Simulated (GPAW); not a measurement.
Consider InSe (R3m).

```
In Se
1.0
     2.00000    1.15470    8.44000
    -2.00000    1.15470    8.44000
     0.00000   -2.30940    8.44000
In Se
2 2
Direct
  0.88860 0.88860 0.88860
  0.00000 0.00000 0.00000
  0.17190 0.17190 0.17190
  0.38350 0.38350 0.38350
```

Absorber: atom 2, with 3 Se at 2.64 Å (pyramidal, site symmetry 3m). Method: GPAW, LDA, full core hole (charged cell), 12-atom cell with 6.9 Å between holes, 2×2×2 k points, dipole transitions, Gaussian full width 7.91 eV.

The database entry behind the starting cell differs from later determinations by our own check (c about 1.5 % long), so it need not match the best structure at ambient conditions.

**Question.** What does the In K edge look like?

Main maxima up to 30 eV above the zero (height): 4.8 eV (1.28). A K edge sees empty p states on the absorber. 

The In K spectrum (energy from the lowest empty level; intensity scaled to a mean of 1 over the first 20 eV; polarised curves are means over the symmetry-equivalent atoms):

| E (eV) | isotropic | ε ⊥ c | ε ∥ c |
| --- | --- | --- | --- |
| -2.00 | 0.33 | 0.37 | 0.25 |
| -1.25 | 0.44 | 0.49 | 0.34 |
| -0.50 | 0.58 | 0.64 | 0.46 |
| 0.25 | 0.72 | 0.79 | 0.58 |
| 1.00 | 0.87 | 0.94 | 0.72 |
| 1.75 | 1.00 | 1.08 | 0.86 |
| 2.50 | 1.12 | 1.19 | 0.98 |
| 3.25 | 1.21 | 1.26 | 1.09 |
| 4.00 | 1.26 | 1.30 | 1.17 |
| 4.75 | 1.28 | 1.30 | 1.23 |
| 5.50 | 1.27 | 1.28 | 1.25 |
| 6.25 | 1.24 | 1.23 | 1.25 |
| 7.00 | 1.19 | 1.17 | 1.23 |
| 7.75 | 1.14 | 1.11 | 1.20 |
| 8.50 | 1.09 | 1.05 | 1.16 |
| 9.25 | 1.04 | 1.01 | 1.11 |
| 10.00 | 1.00 | 0.98 | 1.06 |
| 10.75 | 0.97 | 0.96 | 1.01 |
| 11.50 | 0.95 | 0.94 | 0.97 |
| 12.25 | 0.93 | 0.93 | 0.93 |
| 13.00 | 0.91 | 0.92 | 0.90 |
| 13.75 | 0.90 | 0.90 | 0.88 |
| 14.50 | 0.88 | 0.89 | 0.86 |
| 15.25 | 0.87 | 0.88 | 0.84 |
| 16.00 | 0.85 | 0.87 | 0.83 |
| 16.75 | 0.84 | 0.86 | 0.82 |
| 17.50 | 0.84 | 0.85 | 0.81 |
| 18.25 | 0.83 | 0.85 | 0.80 |
| 19.00 | 0.83 | 0.84 | 0.80 |
| 19.75 | 0.83 | 0.84 | 0.80 |
| 20.50 | 0.82 | 0.84 | 0.80 |
| 21.25 | 0.82 | 0.83 | 0.80 |
| 22.00 | 0.81 | 0.82 | 0.80 |
| 22.75 | 0.81 | 0.80 | 0.81 |
| 23.50 | 0.80 | 0.79 | 0.82 |
| 24.25 | 0.80 | 0.79 | 0.82 |
| 25.00 | 0.80 | 0.79 | 0.83 |
| 25.75 | 0.81 | 0.80 | 0.84 |
| 26.50 | 0.82 | 0.81 | 0.84 |
| 27.25 | 0.84 | 0.84 | 0.85 |
| 28.00 | 0.86 | 0.86 | 0.85 |
| 28.75 | 0.87 | 0.88 | 0.86 |
| 29.50 | 0.88 | 0.89 | 0.87 |
| 30.25 | 0.89 | 0.90 | 0.88 |
| 31.00 | 0.90 | 0.90 | 0.89 |
| 31.75 | 0.89 | 0.89 | 0.90 |

The script folds with a Gaussian, whereas the core hole's own line is a Lorentzian, so the onset is too steep and the first peak too high. The crystal has 2 inequivalent In sites and not all are shown here, while a measurement adds them all. Lifetime broadening is put in by hand, and intensities beyond about 20 eV depend on it and on the partial waves. The structure is a published determination, not relaxed.

What the underlying runs cost (GPAW, LDA, InSe, cutoff 430 eV), all on 4 MPI ranks of Arm Neoverse V2, shared host:

| run | atoms | k-mesh | spectrum's k-mesh | empty bands | core hole | wall time |
| --- | --- | --- | --- | --- | --- | --- |
| SCF | 4 | 7×7×7 | – | – | – | 96 s |
| core-level spectrum | 12 | 2×2×2 | 2×2×2 | 211 | FCH | 2.7 min |

[Banner, clock and machine lines of the logs are left out without a mark of their own.]

[Logs are printed without paths, hosts, clocks, repeated set-up lines and the standing remarks that a program may print on its own settings, such as how far it seeks lower states.]

[Hosts, paths, dates, database ids (printed as entryN), source tags and the programs' standing remarks are cut or masked in the printed files.]

[Lists of maxima count a maximum above −3 eV only where it reaches 4 % of the highest in the window and stands out from its surroundings by 2 % of it (1.5 % where it reaches 55 %); shoulders and weaker maxima are passed over, and of the rest the first, up to two pre-edge ones and the few strongest are named.]
